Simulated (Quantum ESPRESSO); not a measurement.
# TiO: which magnetic order is lowest

Wanted: the moments of TiO and the energy of each order that was tried.

Main program and level: Quantum ESPRESSO 7.5; PBE; plane waves with GBRV 1.5 PBE potentials, no spin-orbit coupling.

## 1. The starting structure

The structure is cubic, space group Pm-3m (No. 221). The conventional cell has a = 4.087 Å, b = 4.087 Å, c = 4.087 Å, α = 90.00°, β = 90.00°, γ = 90.00°. Nearest to Ti lie 4 O at 2.04 Å. Nearest to O lie 4 Ti at 2.04 Å. Farther neighbours and most contacts between anions are not listed.

The cell comes from Materials Project 2023-11-01, a database of computed structures, and need not be the stable phase.

## 2. Run 1 (ferro +++)

The signs are those of the starting moments on the seeded atoms, the atoms that are given a moment.

The input, pw.in:

```
&CONTROL
  calculation = 'scf'
  prefix = 'pwscf'
  outdir = './tmp'
  pseudo_dir = './pseudo'
  disk_io = 'nowf'
/
&SYSTEM
  ibrav = 0
  celldm(1) = 8
  nat = 6
  ntyp = 2
  ecutwfc = 40
  ecutrho = 280
  nbnd = 39
  occupations = 'smearing'
  smearing = 'fd'
  degauss = 0.00367493
  nspin = 2
  starting_magnetization(1) = 0.0833
  starting_magnetization(2) = 0
/
&ELECTRONS
  conv_thr = 1.2d-08
  electron_maxstep = 150
  mixing_beta = 0.3
/
ATOMIC_SPECIES
Ti     47.8670 ti_pbe_v1.4.uspp.F.UPF
O      15.9990 o_pbe_v1.2.uspp.F.UPF
CELL_PARAMETERS alat
   0.9653354102840    0.0000000000000    0.0000000000000
   0.0000000000000    0.9653354102840    0.0000000000000
   0.0000000000000    0.0000000000000    0.9653354102840
ATOMIC_POSITIONS crystal
Ti      0.5000000000    0.5000000000    0.0000000000
Ti      0.0000000000    0.5000000000    0.5000000000
Ti      0.5000000000    0.0000000000    0.5000000000
O       0.0000000000    0.5000000000    0.0000000000
O       0.5000000000    0.0000000000    0.0000000000
O       0.0000000000    0.0000000000    0.5000000000
K_POINTS automatic
6 6 6 0 0 0
```

Launch:

```console
$ OMP_NUM_THREADS=1 mpirun -n 2 pw.x -nk 2 -in pw.in > pw.out
```

What it wrote:

```text
Program PWSCF v.7.5 starts

     Message from routine setup:
     using ibrav=0 with symmetry is DISCOURAGED, use correct ibrav instead

     K-points division:     npool     =       2
     Subspace diagonalization in iterative solution of the eigenvalue problem:

     G-vector sticks info
     --------------------
     sticks:   dense  smooth     PW     G-vecs:    dense   smooth      PW
     Sum        1321     757    241                36377    15659    2721

     Using Slab Decomposition

     bravais-lattice index     =            0
     lattice parameter (alat)  =       8.0000  a.u.
     unit-cell volume          =     460.5796 (a.u.)^3
     number of atoms/cell      =            6
     number of atomic types    =            2
     number of electrons       =        54.00
     number of Kohn-Sham states=           39
     kinetic-energy cutoff     =      40.0000  Ry
     charge density cutoff     =     280.0000  Ry
     scf convergence threshold =      1.2E-08
     mixing beta               =       0.3000
     number of iterations used =            8  plain     mixing
     Exchange-correlation= SLA  PW   PBE  PBE
                           (   1   4   3   4   0   0   0)

     celldm(1)=   8.000000  celldm(2)=   0.000000  celldm(3)=   0.000000
     celldm(4)=   0.000000  celldm(5)=   0.000000  celldm(6)=   0.000000

     crystal axes: (cart. coord. in units of alat)
               a(1) = (   0.965335   0.000000   0.000000 )
               a(2) = (   0.000000   0.965335   0.000000 )
               a(3) = (   0.000000   0.000000   0.965335 )

     reciprocal axes: (cart. coord. in units 2 pi/alat)
               b(1) = (  1.035909  0.000000  0.000000 )
               b(2) = (  0.000000  1.035909  0.000000 )
               b(3) = (  0.000000  0.000000  1.035909 )

     PseudoPot. # 1 for Ti read from file:
     ti_pbe_v1.4.uspp.F.UPF
     Pseudo is Ultrasoft + core correction, Zval = 12.0
     Generated by new atomic code, or converted to UPF format
     Using radial grid of  851 points,  6 beta functions with:
                l(1) =   0
                l(2) =   0
                l(3) =   1
                l(4) =   1
                l(5) =   2
                l(6) =   2
     Q(r) pseudized with  6 coefficients,  rinner =    1.000   1.000   1.000
                                                       1.000   1.000

     PseudoPot. # 2 for O  read from file:
     o_pbe_v1.2.uspp.F.UPF
     Pseudo is Ultrasoft + core correction, Zval =  6.0
     Generated by new atomic code, or converted to UPF format
     Using radial grid of  737 points,  5 beta functions with:
                l(1) =   0
                l(2) =   0
                l(3) =   1
                l(4) =   1
                l(5) =   2
     Q(r) pseudized with  8 coefficients,  rinner =    0.900   0.900   0.900
                                                       0.900   0.900

     atomic species   valence    mass     pseudopotential
     Ti               12.00    47.86700     Ti( 1.00)
     O                 6.00    15.99900     O ( 1.00)

     Starting magnetic structure
     atomic species   magnetization
     Ti              0.083
     O               0.000

     48 Sym. Ops., with inversion, found

   Cartesian axes

     site n.     atom                  positions (alat units)
         1        Ti     tau(   1) = (   0.4826677   0.4826677   0.0000000  )
         2        Ti     tau(   2) = (   0.0000000   0.4826677   0.4826677  )
         3        Ti     tau(   3) = (   0.4826677   0.0000000   0.4826677  )
         4        O      tau(   4) = (   0.0000000   0.4826677   0.0000000  )
         5        O      tau(   5) = (   0.4826677   0.0000000   0.0000000  )
         6        O      tau(   6) = (   0.0000000   0.0000000   0.4826677  )

     number of k points=    20  Fermi-Dirac smearing, width (Ry)=  0.0037
                       cart. coord. in units 2pi/alat
        k(    1) = (   0.0000000   0.0000000   0.0000000), wk =   0.0046296
        k(    2) = (   0.0000000   0.0000000   0.1726516), wk =   0.0277778
        k(    3) = (   0.0000000   0.0000000   0.3453031), wk =   0.0277778
        k(    4) = (   0.0000000   0.0000000  -0.5179547), wk =   0.0138889
        k(    5) = (   0.0000000   0.1726516   0.1726516), wk =   0.0555556
        [... 15 further k-points ...]

     Dense  grid:    36377 G-vectors     FFT dimensions: (  45,  45,  45)

     Smooth grid:    15659 G-vectors     FFT dimensions: (  32,  32,  32)

     Check: negative core charge=   -0.000008
     Generating pointlists ...
     new r_m :   0.1991 (alat units)  1.5928 (a.u.) for type    1
     new r_m :   0.1991 (alat units)  1.5928 (a.u.) for type    2

     Initial potential from superposition of free atoms

     starting charge      50.9999, renormalised to      54.0000

     negative rho (up, down):  2.962E-03 2.501E-03
     Starting wfcs are   42 randomized atomic wfcs

     Self-consistent Calculation

     iteration #  1     ecut=    40.00 Ry     beta= 0.30
     Davidson diagonalization with overlap
     ethr =  1.00E-02,  avg # of iterations =  3.1

     negative rho (up, down):  2.708E-03 2.829E-03

     total energy              =    -455.25726906 Ry
     estimated scf accuracy    <       0.64313531 Ry

     total magnetization       =     1.22 Bohr mag/cell
     absolute magnetization    =     1.31 Bohr mag/cell

     iteration #  2     ecut=    40.00 Ry     beta= 0.30
     Davidson diagonalization with overlap
     ethr =  1.19E-03,  avg # of iterations =  2.0

     negative rho (up, down):  2.169E-03 2.882E-03

     total energy              =    -455.27324420 Ry
     estimated scf accuracy    <       0.13911939 Ry

     total magnetization       =     1.30 Bohr mag/cell
     absolute magnetization    =     1.40 Bohr mag/cell

     iteration #  3     ecut=    40.00 Ry     beta= 0.30
     Davidson diagonalization with overlap
     ethr =  2.58E-04,  avg # of iterations =  2.4

     negative rho (up, down):  1.659E-03 2.821E-03

     total energy              =    -455.29100129 Ry
     estimated scf accuracy    <       0.01701886 Ry

     total magnetization       =     1.32 Bohr mag/cell
     absolute magnetization    =     1.40 Bohr mag/cell

     [... further iterations left out ...]

     iteration # 11     ecut=    40.00 Ry     beta= 0.30
     Davidson diagonalization with overlap
     ethr =  2.63E-09,  avg # of iterations =  4.0

     negative rho (up, down):  1.099E-03 2.284E-03

     total energy              =    -455.29611744 Ry
     estimated scf accuracy    <       0.00000067 Ry

     total magnetization       =     0.95 Bohr mag/cell
     absolute magnetization    =     0.96 Bohr mag/cell

     iteration # 12     ecut=    40.00 Ry     beta= 0.30
     Davidson diagonalization with overlap
     ethr =  1.23E-09,  avg # of iterations =  2.6

     negative rho (up, down):  1.106E-03 2.277E-03

     total energy              =    -455.29611761 Ry
     estimated scf accuracy    <       0.00000017 Ry

     total magnetization       =     0.96 Bohr mag/cell
     absolute magnetization    =     0.97 Bohr mag/cell

     iteration # 13     ecut=    40.00 Ry     beta= 0.30
     Davidson diagonalization with overlap
     ethr =  3.14E-10,  avg # of iterations =  3.9

     negative rho (up, down):  1.107E-03 2.275E-03

     total energy              =    -455.29611910 Ry
     estimated scf accuracy    <       0.00000001 Ry

     total magnetization       =     0.94 Bohr mag/cell
     absolute magnetization    =     0.96 Bohr mag/cell

     iteration # 14     ecut=    40.00 Ry     beta= 0.30
     Davidson diagonalization with overlap
     ethr =  2.25E-11,  avg # of iterations =  3.5

     negative rho (up, down):  1.108E-03 2.275E-03

     Magnetic moment per site  (integrated on atomic sphere of radius R)
     atom   1 (R=0.199)  charge=  8.8745  magn=  0.1743
     atom   2 (R=0.199)  charge=  8.8745  magn=  0.1743
     atom   3 (R=0.199)  charge=  8.8745  magn=  0.1743
     atom   4 (R=0.199)  charge=  5.6382  magn=  0.0040
     atom   5 (R=0.199)  charge=  5.6382  magn=  0.0040
     atom   6 (R=0.199)  charge=  5.6382  magn=  0.0040

     End of self-consistent calculation

     [... lines left out ...]
     the Fermi energy is    12.8910 ev

!    total energy              =    -455.29611920 Ry
     estimated scf accuracy    <          2.3E-09 Ry
     smearing contrib. (-TS)   =      -0.00285194 Ry
     internal energy E=F+TS    =    -455.29326726 Ry

     The total energy is F=E-TS. E is the sum of the following terms:
     one-electron contribution =    -139.93814013 Ry
     hartree contribution      =      96.37072184 Ry
     xc contribution           =     -76.27434218 Ry
     ewald contribution        =    -335.45150679 Ry

     total magnetization       =     0.94 Bohr mag/cell
     absolute magnetization    =     0.95 Bohr mag/cell

     convergence has been achieved in  14 iterations

=------------------------------------------------------------------------------=
   JOB DONE.
=------------------------------------------------------------------------------=
```

It took 37 s on 2 MPI ranks of Arm Neoverse V1, shared host; peak memory 0.25 GiB; 74 s of CPU time.

Spin moment in the atom's sphere by atom:

| atom | spin moment in the atom's sphere (μB) |
| --- | --- |
| Ti1 | 0.174 |
| Ti2 | 0.174 |
| Ti3 | 0.174 |
| O4 | 0.004 |
| O5 | 0.004 |
| O6 | 0.004 |

Read from the output:

| Item | Value |
| --- | --- |
| smearing term TS | 0.03880 eV |
| magnetization | 0.942 μB |
| absolute magnetization | 0.953 μB |
| final state | ferromagnetic |

Spin density in the ac plane at fractional y = 0.000, with atoms of Ti and O within 0.2 Å of it.

Ten even steps from '0' (-0.01 e/Å³) to '9' (0.10 e/Å³), each cell a mean:
```
00000001000000
00000001000000
00000000000000
00000011000000
00000111110000
00001245310000
01001389511011
00001378411000
00001233210000
00000111100000
00000000000000
00000000000000
00000001000000
00000000000000
```
Columns run along a (4.1 Å), rows up along c (4.1 Å). Atoms in or near the plane, at fractional coordinates: Ti at (0.50, 0.50), O at (0.50, 0.00), O at (0.00, 0.50).

Valence density in the ac plane at fractional y = 0.000, with atoms of Ti and O within 0.2 Å of it. It is the smooth field of the valence electrons, not physical close to the nuclei.

Values in e/Å³, 14 rows by 14 columns, each cell a mean:
```
0.0 0.0 0.1 0.2 0.8 2.8 6.0 6.4 3.9 1.1 0.3 0.1 0.0 0.0
0.0 0.0 0.1 0.2 0.5 1.4 2.8 3.1 1.8 0.7 0.2 0.1 0.0 0.0
0.1 0.1 0.1 0.1 0.2 0.5 0.9 1.0 0.7 0.3 0.1 0.1 0.1 0.1
0.3 0.2 0.2 0.1 0.2 0.3 0.5 0.6 0.4 0.2 0.1 0.1 0.2 0.3
1.2 0.8 0.4 0.2 0.3 0.8 1.9 2.1 1.1 0.4 0.2 0.3 0.7 1.1
4.4 2.4 0.9 0.4 0.7 3.2 6.9 7.4 4.5 1.1 0.4 0.7 1.8 3.9
6.8 4.3 1.4 0.6 1.3 5.9 6.1 4.1 7.4 2.1 0.6 1.0 3.1 6.4
6.5 3.9 1.3 0.5 1.1 5.3 7.1 6.1 6.9 1.9 0.5 0.9 2.8 6.0
3.1 1.8 0.7 0.3 0.5 2.2 5.3 5.9 3.2 0.8 0.3 0.5 1.4 2.8
0.8 0.6 0.3 0.2 0.2 0.5 1.1 1.3 0.7 0.3 0.2 0.2 0.5 0.8
0.2 0.2 0.1 0.1 0.2 0.3 0.5 0.6 0.4 0.2 0.1 0.1 0.2 0.2
0.1 0.1 0.1 0.1 0.3 0.7 1.3 1.4 0.9 0.4 0.2 0.1 0.1 0.1
0.0 0.0 0.1 0.2 0.6 1.8 3.9 4.3 2.4 0.8 0.2 0.1 0.0 0.0
0.0 0.0 0.1 0.2 0.8 3.1 6.5 6.8 4.4 1.2 0.3 0.1 0.0 0.0
```
Columns run along a (4.1 Å), rows up along c (4.1 Å). Atoms in or near the plane, at fractional coordinates: Ti at (0.50, 0.50), O at (0.50, 0.00), O at (0.00, 0.50).

[end of part 1 of 2]

[Logs and program files are shortened in this print: banners, set-up blocks, solver, clock and traceback lines can be left out without a mark of their own.]

[Logs are printed without paths, hosts, clocks, repeated set-up lines and the standing remarks that a program may print on its own settings, such as how far it seeks lower states.]

[Hosts, paths, dates, database ids (printed as entryN), source tags and the programs' standing remarks are cut or masked in the printed files.]

[Where a cell is said to come from a database of computed structures, the database is the Materials Project.]
